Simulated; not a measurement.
**N_i (6-fold void) (−1) in a 54-atom cell of AlN (F-43m)**

How does the lattice of AlN (F-43m) respond to N_i (6-fold void) at charge −1, and which states lie at the filling edge? The model is a cell of 54 host atoms with 1 N put in.

Method: plane-wave PAW DFT, r2SCAN; relaxation and single points of a defect supercell at fixed charge in a uniform background.

### 1. The starting structure

The cell holds 55 atoms: 27 Al and 28 N. Its edges and angles: a = 9.269 Å, b = 9.269 Å, c = 9.269 Å, α = 60.0°, β = 60.0°, γ = 60.0°. It derives from AlN (space group F-43m). Nearest the centre at fractional (0.875, 0.208, 0.208): N55 at 0.00 Å, N2 at 1.81 Å, Al3 at 1.81 Å, Al7 at 1.81 Å, N44 at 1.81 Å, N40 at 1.81 Å, Al45 at 1.81 Å, N38 at 2.84 Å. The cell carries charge −1.

Structure file:

```xyz
55
Lattice="0.0000 6.5542 6.5542 6.5542 0.0000 6.5542 6.5542 6.5542 0.0000" Properties=species:S:1:pos:R:3 pbc="T T T"
Al    0.0000    0.0000    0.0000
N     1.0924    1.0924    1.0924
Al    2.1847    2.1847    0.0000
N     3.2771    3.2771    1.0924
Al    4.3695    4.3695    0.0000
N     5.4618    5.4618    1.0924
Al    2.1847    0.0000    2.1847
N     3.2771    1.0924    3.2771
Al    4.3695    2.1847    2.1847
N     5.4618    3.2771    3.2771
Al    6.5542    4.3695    2.1847
N     7.6466    5.4618    3.2771
Al    4.3695    0.0000    4.3695
N     5.4618    1.0924    5.4618
Al    6.5542    2.1847    4.3695
N     7.6466    3.2771    5.4618
Al    8.7389    4.3695    4.3695
N     9.8313    5.4618    5.4618
Al    0.0000    2.1847    2.1847
N     1.0924    3.2771    3.2771
Al    2.1847    4.3695    2.1847
N     3.2771    5.4618    3.2771
Al    4.3695    6.5542    2.1847
N     5.4618    7.6466    3.2771
Al    2.1847    2.1847    4.3695
N     3.2771    3.2771    5.4618
Al    4.3695    4.3695    4.3695
N     5.4618    5.4618    5.4618
Al    6.5542    6.5542    4.3695
N     7.6466    7.6466    5.4618
Al    4.3695    2.1847    6.5542
N     5.4618    3.2771    7.6466
Al    6.5542    4.3695    6.5542
N     7.6466    5.4618    7.6466
Al    8.7389    6.5542    6.5542
N     9.8313    7.6466    7.6466
Al    0.0000    4.3695    4.3695
N     1.0924    5.4618    5.4618
Al    2.1847    6.5542    4.3695
N     3.2771    7.6466    5.4618
Al    4.3695    8.7389    4.3695
N     5.4618    9.8313    5.4618
Al    2.1847    4.3695    6.5542
N     3.2771    5.4618    7.6466
Al    4.3695    6.5542    6.5542
N     5.4618    7.6466    7.6466
Al    6.5542    8.7389    6.5542
N     7.6466    9.8313    7.6466
Al    4.3695    4.3695    8.7389
N     5.4618    5.4618    9.8313
Al    6.5542    6.5542    8.7389
N     7.6466    7.6466    9.8313
Al    8.7389    8.7389    8.7389
N     9.8313    9.8313    9.8313
N     2.7309    7.1004    7.1004
```

Known beforehand: the electronic dielectric constant, 4.64, and the static one, 8.51, computed on the host (DFPT, PBEsol, on the r2SCAN cell), and a cell off the functional's own equilibrium shifts the ionic part.

The cell's shortest repeat is 9.3 Å.

The total moment is held at 2 μB.

### 2. Relaxing the atoms, r2SCAN

Random displacements of about 0.05 Å break the site symmetry at the start, so that the relaxation can reach a distorted minimum if there is one. Forces are taken at one point at (¼, ¼, ¼). The cell holds 1 electron more than the neutral one, with a uniform background that keeps it neutral on the whole. The moment is locked at 2 μB to get this spin state; other moments, where tried, are runs of their own.

Input file qm1_M2.relax/input.yaml:

```yaml
crystal:
  lattice:
    - [0.0, 6.55418986, 6.55418986]
    - [6.55418986, 0.0, 6.55418986]
    - [6.55418986, 6.55418986, 0.0]
  atoms:
    - { symbol: Al, position: [0.0, 0.0, 0.0] }
    - { symbol: "N", position: [0.08333333, 0.08333333, 0.08333333] }
    - { symbol: Al, position: [0.0, 0.0, 0.33333333] }
    - { symbol: "N", position: [0.08333333, 0.08333333, 0.41666667] }
    - { symbol: Al, position: [0.0, 0.0, 0.66666667] }
    - { symbol: "N", position: [0.08333333, 0.08333333, 0.75] }
    - { symbol: Al, position: [0.0, 0.33333333, 0.0] }
    - { symbol: "N", position: [0.08333333, 0.41666667, 0.08333333] }
    - { symbol: Al, position: [0.0, 0.33333333, 0.33333333] }
    - { symbol: "N", position: [0.08333333, 0.41666667, 0.41666667] }
    - { symbol: Al, position: [0.0, 0.33333333, 0.66666667] }
    - { symbol: "N", position: [0.08333333, 0.41666667, 0.75] }
    - { symbol: Al, position: [0.0, 0.66666667, 0.0] }
    - { symbol: "N", position: [0.08333333, 0.75, 0.08333333] }
    - { symbol: Al, position: [0.0, 0.66666667, 0.33333333] }
    - { symbol: "N", position: [0.08333333, 0.75, 0.41666667] }
    - { symbol: Al, position: [0.0, 0.66666667, 0.66666667] }
    - { symbol: "N", position: [0.08333333, 0.75, 0.75] }
    - { symbol: Al, position: [0.33333333, 0.0, 0.0] }
    - { symbol: "N", position: [0.41666667, 0.08333333, 0.08333333] }
    - { symbol: Al, position: [0.33333333, 0.0, 0.33333333] }
    - { symbol: "N", position: [0.41666667, 0.08333333, 0.41666667] }
    - { symbol: Al, position: [0.33333333, 0.0, 0.66666667] }
    - { symbol: "N", position: [0.41666667, 0.08333333, 0.75] }
    - { symbol: Al, position: [0.33333333, 0.33333333, 0.0] }
    - { symbol: "N", position: [0.41666667, 0.41666667, 0.08333333] }
    - { symbol: Al, position: [0.33333333, 0.33333333, 0.33333333] }
    - { symbol: "N", position: [0.41666667, 0.41666667, 0.41666667] }
    - { symbol: Al, position: [0.33333333, 0.33333333, 0.66666667] }
    - { symbol: "N", position: [0.41666667, 0.41666667, 0.75] }
    - { symbol: Al, position: [0.33333333, 0.66666667, 0.0] }
    - { symbol: "N", position: [0.41666667, 0.75, 0.08333333] }
    - { symbol: Al, position: [0.33333333, 0.66666667, 0.33333333] }
    - { symbol: "N", position: [0.41666667, 0.75, 0.41666667] }
    - { symbol: Al, position: [0.33333333, 0.66666667, 0.66666667] }
    - { symbol: "N", position: [0.41666667, 0.75, 0.75] }
    - { symbol: Al, position: [0.66666667, 0.0, 0.0] }
    - { symbol: "N", position: [0.75, 0.08333333, 0.08333333] }
    - { symbol: Al, position: [0.66666667, 0.0, 0.33333333] }
    - { symbol: "N", position: [0.75, 0.08333333, 0.41666667] }
    - { symbol: Al, position: [0.66666667, 0.0, 0.66666667] }
    - { symbol: "N", position: [0.75, 0.08333333, 0.75] }
    - { symbol: Al, position: [0.66666667, 0.33333333, 0.0] }
    - { symbol: "N", position: [0.75, 0.41666667, 0.08333333] }
    - { symbol: Al, position: [0.66666667, 0.33333333, 0.33333333] }
    - { symbol: "N", position: [0.75, 0.41666667, 0.41666667] }
    - { symbol: Al, position: [0.66666667, 0.33333333, 0.66666667] }
    - { symbol: "N", position: [0.75, 0.41666667, 0.75] }
    - { symbol: Al, position: [0.66666667, 0.66666667, 0.0] }
    - { symbol: "N", position: [0.75, 0.75, 0.08333333] }
    - { symbol: Al, position: [0.66666667, 0.66666667, 0.33333333] }
    - { symbol: "N", position: [0.75, 0.75, 0.41666667] }
    - { symbol: Al, position: [0.66666667, 0.66666667, 0.66666667] }
    - { symbol: "N", position: [0.75, 0.75, 0.75] }
    - { symbol: "N", position: [0.875, 0.208333, 0.208333] }
  host:
    repeats: [3, 3, 3]
    atoms:
      - { symbol: Al, position: [0.0, 0.0, 0.0] }
      - { symbol: "N", position: [0.25, 0.25, 0.25] }
total_charge: -1
basis:
  ecutwfc: 500
  xc_grid: 2
hamiltonian:
  xc: r2scan
  pseudopotentials: { kind: paw, paw: { folder: soft_1 } }
kpoints:
  mp_grid: { grid: [1, 1, 1], shift: [0.25, 0.25, 0.25] }
magnetization:
  spin_polarized: true
  initial_magnetization: 2
  spin_locking: { lock_magnetization: hard }
scf:
  occupations: { method: fixed }
  max_iter: 100
output:
  forces: true
  charged_corrections:
    epsilon: 4.64
    static_epsilon: 8.51
    defect_position: [0.875, 0.208333, 0.208333]
relax:
  f_tol: 0.02
  max_steps: 80
  random_displacement: { amplitude: 0.05, seed: 8679 }
checkpoint:
  write: "../qm1_M2.relax.run"
  compress: false
  write_wavefunctions: true
  write_every: 100000
```

Started as:

```bash
dft run input.yaml --threads 4 --pin off --max-ram 7536MiB --backend cpu --events-out ev --progress --plain --runs-dir out
```

Numbers of over 12 decimals in the logs are rounded to 6 here.

The log of the run:

```text
[... repeated set-up lines and file paths are left out, and long positions are rounded to six places ...]
Warning: This run holds its total moment fixed (magnetization.spin_locking.lock_magnetization: hard) and mixes its density by anderson or broyden (scf.mixing.algorithm, typed or taken by auto). [...]
Engine: dft, x86_64-unknown-linux-gnu
Pseudopotentials: kind: paw
Pseudopotential: Al, paw, valence charge 3, recommended cutoff 500 eV (meta_gga), soft_1/Al.paw
Pseudopotential: N, paw, valence charge 5, recommended cutoff 500 eV (meta_gga), soft_1/N.paw
Functional definition: r2SCAN
  parameter k0 = 0.174
  parameter k1 = 0.065
  parameter a1 = 4.9479
  exchange = r2scan_x(k0 = k0, k1 = k1, a1 = a1)
  correlation = r2scan_c
Crystal: 55 atoms, lattice volume = 563.102 Å³
Basis set: ecut = 500 eV, 14331 PW (Γ), exchange–correlation on 144×144×144 points (8 copies of the dense FFT grid, shifted against one another)
Bands: 167, of which v1, the nominal top of the filled ones, is band 111 counted from 1 (110 counted from 0)
Symmetry: 1 space group operations
k-points: 1
Non-local potential: Al, projectors of the file, l = 0: 2, l = 1: 2, l = 2: 1
Non-local potential: N, projectors of the file, l = 0: 2, l = 1: 2, l = 2: 1
PAW form: soft (Blöchl's): semilocal exchange-correlation on the pseudo side does not see the compensation charge
PAW frozen core: Al, regenerated for the run's functional (the file was generated under x = pbe(κ = 0.804, μ = 0.219515), c = pbe(β = 0.066725))
PAW frozen core: N, regenerated for the run's functional (the file was generated under x = pbe(κ = 0.804, μ = 0.219515), c = pbe(β = 0.066725))
PAW one-centre angular grid: Al, 302 points (default); XC on 160 Gauss nodes
PAW one-centre angular grid: N, 302 points (default); XC on 160 Gauss nodes
Initial density: superposition of atomic densities (chi_scale 0.1, normalization cell, long waves kept (reshape's long-wave potential 0.16 eV rms))
Starting moments: Σ|m| = 2 μB on 55 of 55 sites
Initial wavefunctions: pseudopotential atomic-orbital guess
Functional: x = r2scan, c = r2scan; τ floored in thin density (d = 2e-4 eV/Å³)
SCF iter   1: F=—  HF=-25453.386207 eV  |F-HF|=—  |Δ(HF+E_count)|=         —  Δρ=6.78e-2 (↑6.78e-2 ↓6.67e-2)  dr2=1.21e2  dr2_τ=3.78e0  dr2_m=8.76e-1  M=2.000 μB ∫|m|=2.015 μB  β_m=1.20  ethr=3.10e-3  ⟨swp⟩=5.0  Hψ=1070  notcnv=0  defer=104
preconditioner: auto → Resta (q_TF=auto, 2.336 Å⁻¹)  ε∞=3.3  [insulator: Δε(μ)=0.921 eV  Ē_g=15.312 eV  n_scr=112 (ndim 8)  ℏωp=23.3 eV  f_vac=0.000  ε∞_Penn≈3.3]
spin=Collinear: Resta preconditioning applied to the charge; magnetization (m = ρ↑ − ρ↓) channel mixes plain (no charge-response kernel on spin).
SCF iter   2: F=—  HF=-25431.072804 eV  |F-HF|=—  |Δ(HF+E_count)|=    2.23e1  Δρ=3.49e-2 (↑3.49e-2 ↓3.49e-2)  dr2=3.35e1  dr2_τ=2.67e-1  dr2_m=1.05e-2  M=2.000 μB ∫|m|=2.114 μB  β_m=1.20  ethr=3.10e-3  ⟨swp⟩=3.0  Hψ=588  notcnv=0  defer=106  κ⁻¹=1.0e0(r=1)
SCF iter   3: F=—  HF=-25427.711416 eV  |F-HF|=—  |Δ(HF+E_count)|=    3.36e0  Δρ=1.77e-2 (↑1.77e-2 ↓1.77e-2)  dr2=4.39e0  dr2_τ=4.85e-2  dr2_m=9.74e-3  M=2.000 μB ∫|m|=2.144 μB  β_m=1.20  ethr=3.10e-3  ⟨swp⟩=2.5  Hψ=525  notcnv=0  defer=106  κ⁻¹=6.7e-2(r=2)
SCF iter   4: F=—  HF=-25428.237518 eV  |F-HF|=—  |Δ(HF+E_count)|=   5.26e-1  Δρ=1.17e-2 (↑1.17e-2 ↓1.17e-2)  dr2=1.57e0  dr2_τ=2.29e-2  dr2_m=8.08e-4  M=2.000 μB ∫|m|=2.142 μB  β_m=1.20  ethr=1.98e-3  ⟨swp⟩=2.0  Hψ=296  notcnv=0  defer=107  κ⁻¹=7.1e-3(r=3)
SCF iter   5: F=—  HF=-25428.386520 eV  |F-HF|=—  |Δ(HF+E_count)|=   1.49e-1  Δρ=2.09e-3 (↑2.09e-3 ↓1.93e-3)  dr2=5.22e-2  dr2_τ=1.35e-3  dr2_m=2.89e-3  M=2.000 μB ∫|m|=2.125 μB  β_m=1.20  ethr=7.06e-4  ⟨swp⟩=2.0  Hψ=296  notcnv=0  defer=107  κ⁻¹=6.2e-4(r=4)
SCF iter   6: F=—  HF=-25428.402467 eV  |F-HF|=—  |Δ(HF+E_count)|=   1.59e-2  Δρ=9.32e-4 (↑8.89e-4 ↓9.32e-4)  dr2=1.23e-2  dr2_τ=1.61e-4  dr2_m=1.85e-4  M=2.000 μB ∫|m|=2.129 μB  β_m=1.20  ethr=2.35e-5  ⟨swp⟩=2.5  Hψ=460  notcnv=0  defer=108  κ⁻¹=1.9e-4(r=5)
SCF iter   7: F=—  HF=-25428.404459 eV  |F-HF|=—  |Δ(HF+E_count)|=   1.99e-3  Δρ=5.68e-4 (↑5.68e-4 ↓5.51e-4)  dr2=3.61e-3  dr2_τ=6.77e-5  dr2_m=5.32e-5  M=2.000 μB ∫|m|=2.129 μB  β_m=1.20  ethr=5.52e-6  ⟨swp⟩=2.5  Hψ=490  notcnv=0  defer=108  κ⁻¹=3.1e-5(r=6)
SCF iter   8: F=—  HF=-25428.405142 eV  |F-HF|=—  |Δ(HF+E_count)|=   6.83e-4  Δρ=2.47e-4 (↑2.47e-4 ↓2.47e-4)  dr2=7.79e-4  dr2_τ=1.51e-5  dr2_m=9.86e-6  M=2.000 μB ∫|m|=2.127 μB  β_m=1.20  ethr=1.63e-6  ⟨swp⟩=2.0  Hψ=458  notcnv=0  defer=108  κ⁻¹=6.1e-6(r=7)
SCF iter   9: F=—  HF=-25428.405535 eV  |F-HF|=—  |Δ(HF+E_count)|=   3.93e-4  Δρ=7.39e-5 (↑7.39e-5 ↓6.99e-5)  dr2=9.63e-5  dr2_τ=1.30e-6  dr2_m=1.32e-6  M=2.000 μB ∫|m|=2.127 μB  β_m=1.20  ethr=3.51e-7  ⟨swp⟩=2.0  Hψ=458  notcnv=0  defer=108  κ⁻¹=6.2e-7(r=8)
SCF iter  10: F=—  HF=-25428.405550 eV  |F-HF|=—  |Δ(HF+E_count)|=   1.52e-5  Δρ=4.21e-5 (↑4.12e-5 ↓4.21e-5)  dr2=2.90e-5  dr2_τ=4.63e-7  dr2_m=4.20e-7  M=2.000 μB ∫|m|=2.127 μB  β_m=1.20  ethr=4.34e-8  ⟨swp⟩=2.0  Hψ=477  notcnv=0  defer=108  κ⁻¹=6.9e-7(r=8)
[...]
relax step  13: F+E_penalty+E_count = -25434.35037261 eV  Δ(F+E_penalty+E_count) = +2.299e-3 eV  max|allowed force component| = 8.055e-2 eV/Å  Δτ_max = 0.0301 Å  (8 SCF iters, dr2 threshold 1.25e-6 eV, rejected (line search))
relax step  14: F+E_penalty+E_count = -25434.35423735 eV  Δ(F+E_penalty+E_count) = -1.566e-3 eV  max|allowed force component| = 3.122e-2 eV/Å  Δτ_max = 0.0150 Å  (9 SCF iters, accepted)
relax step  15: F+E_penalty+E_count = -25434.35466921 eV  Δ(F+E_penalty+E_count) = -4.319e-4 eV  max|allowed force component| = 2.358e-2 eV/Å  Δτ_max = 0.0187 Å  (9 SCF iters, accepted)
[...]
relax step  16: F+E_penalty+E_count = -25434.35469881 eV  Δ(F+E_penalty+E_count) = -2.960e-5 eV  max|allowed force component| = 1.350e-2 eV/Å  Δτ_max = 0.0012 Å  (7 SCF iters, accepted)
NSCF: frozen V_eff on 1 k-points
the band table was solved once a step of the walk had ended and its energy, with any forces and stress, was formed, with the checks that follow a solve (1912 applications of the Hamiltonian). They found nothing against the state; [...]
iter 1 solved again at ethr=4.72e-12 eV; its pass at ethr=3.10e-3 eV (dr2=1.05e-8 eV) is discarded
SCF iter   1: F=—  HF=-25434.354699 eV  |F-HF|=—  |Δ(HF+E_count)|=         —  Δρ=8.23e-7 (↑7.91e-7 ↓8.23e-7)  dr2=1.05e-8  dr2_τ=1.51e-10  dr2_m=6.85e-10  M=2.000 μB ∫|m|=2.209 μB  β_m=1.20  ethr=4.72e-12  ⟨swp⟩=1.0  Hψ=934  notcnv=0
SCF iter   2: F=-25434.354699 eV  HF=-25434.354699 eV  |F-HF|=4.77e-10  |Δ(HF+E_count)|=   2.49e-9  Δρ=5.18e-7 (↑4.95e-7 ↓5.18e-7)  dr2=5.42e-9  dr2_τ=4.16e-11  dr2_m=4.31e-11  M=2.000 μB ∫|m|=2.209 μB  ethr=4.72e-12  ⟨swp⟩=2.5  Hψ=565  notcnv=0
SCF 17 converged in 2 iterations: F = -25434.354699 eV  dr2 = 5.42e-9
NSCF: frozen V_eff on 1 k-points
the band table was solved once a step of the walk had ended and its energy, with any forces and stress, was formed, with the checks that follow a solve (1288 applications of the Hamiltonian). They found nothing against the state; [...]
SCF converged after 2 iterations
Stability not checked: this state was not tested for a lower state beside it, because the mixer in use, unlike msr1, does not test its closes by its own steps (another_mixer; see scf.mixing.algorithm and scf.lower_state_search)
Magnetization: 2.0000 μB (112.0000 up, 110.0000 down)
Absolute magnetization: 2.2126 μB (∫|ρ↑−ρ↓|, with the PAW one-centre terms)
Spin contamination: 0.0113 ħ² per cell (⟨S²⟩ above its minimum at these occupations)
Per-site moments (μB) at R_I (Å): [(0.000199256, 0.747571), (-0.0021932, 0.745563), (0.0033287, 0.766293), [... 52 left out ...]
Free energy (F): -25434.354699 eV
Harris-Foulkes:  -25434.354699 eV  (|F-HF|=4.77e-10)
Internal energy: -25434.354699 eV  (E = F + TS)
E sigma→0 (E₀):  -25434.354699 eV
Fermi energy:    8.156186 (↑ 8.035740, ↓ 8.156186) eV
--- Per-component energies (eV) ---
  E_band       = 354.859559
  E_kinetic    = 4427.722509
  E_local      = -5903.692804  (includes V_loc(G=0)·N_el)
  E_nonlocal   = 1217.514935
  E_hartree    = 2206.164909
  E_xc         = -2672.448017
  E_vxc        = -3284.966850  (∫ρ·V_xc dr)
  E_paw        = -16468.054928  (= ΣΔE_a)
  E_vpaw       = -689.552488  (= ΣTr[D̂ρ^β])
  E_aug_tail   = -0.000081  (compensation charges beyond the density's cutoff)
  E_vtau       = 175.504455  (kinetic-family band-sum trace: ∫τ·v_τ [+ j·A + Jᵃ·Aᵃ] dr)
  E_ewald      = -8239.110489
  E_core_change = -2.450733  (= ΣΔE_core)
  E_smearing   = -0.000000  (= −TS)
  E_closure    = 0.000000  (closes the sum)
  E_deformation_potential = -17.392568  (in the stress; not in F)
  Σ components = -25434.354699   (vs F -25434.354699, Δ=0.00e0)
--- Forces (eV/Å), atoms counted from 1 ---
  atom   1  Al     0.00400097    -0.00279868    -0.00318930
  atom   2  N      0.01088832     0.00490997     0.00477079
  atom   3  Al     0.00157441    -0.00255538     0.00515747
  [... 3 atoms left out ...]
  atom   7  Al    -0.00147956     0.00600144    -0.00344494
  [... 30 atoms left out ...]
  atom  38  N     -0.00162744    -0.00209499    -0.00251711
  atom  39  Al    -0.00400898    -0.00374236     0.00499459
  atom  40  N      0.00131581     0.00204193     0.00272611
  [... 3 atoms left out ...]
  atom  44  N      0.00146771    -0.00036878     0.00160960
  atom  45  Al    -0.00372629    -0.00210641    -0.00493595
  [... 9 atoms left out ...]
  atom  55  N     -0.01398104    -0.00520076     0.00043230
  max |Σ_I F_I| component: 2.68e-2 eV/Å
--- Charged-cell corrections in eV (Makov–Payne, q = -1.000 e, ε = 8.510) ---
  F (periodic)     = -25434.354699  (uncorrected; the corrections below are reported, never added to it)
  E_corr1          = +0.295917  (monopole, q²α_M/2εL)
  F Makov-Payne    = -25434.058782  (F + E_corr1; no measured alignment; for a localised charge, not one spread in a band: unchecked)
  no potential alignment in this run, which stands beside a crystal: run the host's input off dft write-host-input, and read the two finished runs by dft place-levels (neither reads a slab, a wire or a sheet, whose cell leaves a vacuum)
--- Band table (eV) ---
  k-point 0 ↑: bands = ["-9.4626", "-8.5887", "-8.0267", "-7.7248", [... 159 left out ...] "18.7498", "18.9417", "18.9619", "19.1935"]
  k-point 0 ↓: bands = ["-8.9494", "-8.2223", "-7.8951", "-7.6706", [... 159 left out ...] "18.7723", "18.9507", "18.9735", "19.2172"]
--- Relaxed structure (16 steps of the walk, 14 accepted, 0 SCFs on fresh bases) ---
  F+E_penalty+E_count = -25434.35469881 eV   max|allowed force component| = 1.350e-2 eV/Å
  atoms:
    - { symbol: Al, position: [0.002680, -0.006131, -0.007092] }
    - { symbol: N, position: [0.102019, 0.063473, 0.062504] }
    - { symbol: Al, position: [0.002629, 0.004439, 0.318882] }
    [... 3 atoms left out ...]
    - { symbol: Al, position: [0.002589, 0.319859, 0.003565] }
    [... 30 atoms left out ...]
    - { symbol: N, position: [0.750843, 0.082144, 0.081191] }
    - { symbol: Al, position: [0.664549, 0.001252, 0.331454] }
    - { symbol: N, position: [0.742136, 0.076498, 0.422377] }
    [... 3 atoms left out ...]
    - { symbol: N, position: [0.742156, 0.423324, 0.075556] }
    - { symbol: Al, position: [0.671260, 0.336600, 0.335615] }
    [... 9 atoms left out ...]
    - { symbol: N, position: [0.918661, 0.249553, 0.248773] }
```

Wall time 5.8 min (4 threads of Intel Xeon Platinum 8259CL at 2.50GHz (Skylake/Cascade Lake), shared host); peak memory 1.9 GiB; 22 min of CPU time.

Relaxation path:

```csv
step,energy less that of the first step (eV),largest force component (eV/Å)
1,0.0000,6.9359
2,-3.0553,3.9966
3,-4.3338,0.7003
4,-4.5856,0.9410
5,-4.9594,2.4249
6,-5.5144,0.9555
7,-5.7733,1.4879
8,-5.6489,1.3378
9,-5.8825,0.3753
10,-5.9192,0.3700
11,-5.9438,0.1467
12,-5.9471,0.0891
13,-5.9448,0.0805
14,-5.9487,0.0312
15,-5.9491,0.0236
16,-5.9492,0.0135
```

Relaxation steps 8, 13 were tried and not accepted.

The atoms that moved most (Å, from the sites as typed, ahead of the random displacement, the mean shift of all atoms taken out):

```csv
atom,dx,dy,dz,length
N55,0.536,0.556,0.555,0.951
N2,-0.266,-0.009,-0.009,0.266
N46,0.248,-0.012,-0.012,0.248
Al9,0.050,-0.068,-0.067,0.108
Al3,-0.065,-0.073,0.045,0.107
Al7,-0.064,0.045,-0.073,0.107
N40,-0.006,-0.009,-0.098,0.098
N44,-0.006,-0.098,-0.009,0.098
```

The largest force component ends at 0.0135 eV/Å, within the tolerance of 0.02 eV/Å. The energy fell by 5.95 eV, counted from the randomly displaced start.

Neighbours of N55 at the end:

```csv
atom,distance (Å)
Al9,1.841
Al3,1.858
Al7,1.858
Al45,1.874
N4,2.261
N8,2.262
N40,2.291
N44,2.292
```

[end of part 1 of 2]

[Logs are printed without paths, hosts, clocks, repeated set-up lines and the standing remarks that a program may print on its own settings, such as how far it seeks lower states.]

[Hosts, paths, dates, database ids (printed as entryN), source tags and the programs' standing remarks are cut or masked in the printed files.]

[A defect's name tells the site on which it was built; relaxed atoms can leave that site.]

[For some hosts the program warned that the k-mesh of the response run may be too coarse for force constants and the static dielectric constant; such warnings are not shown here.]
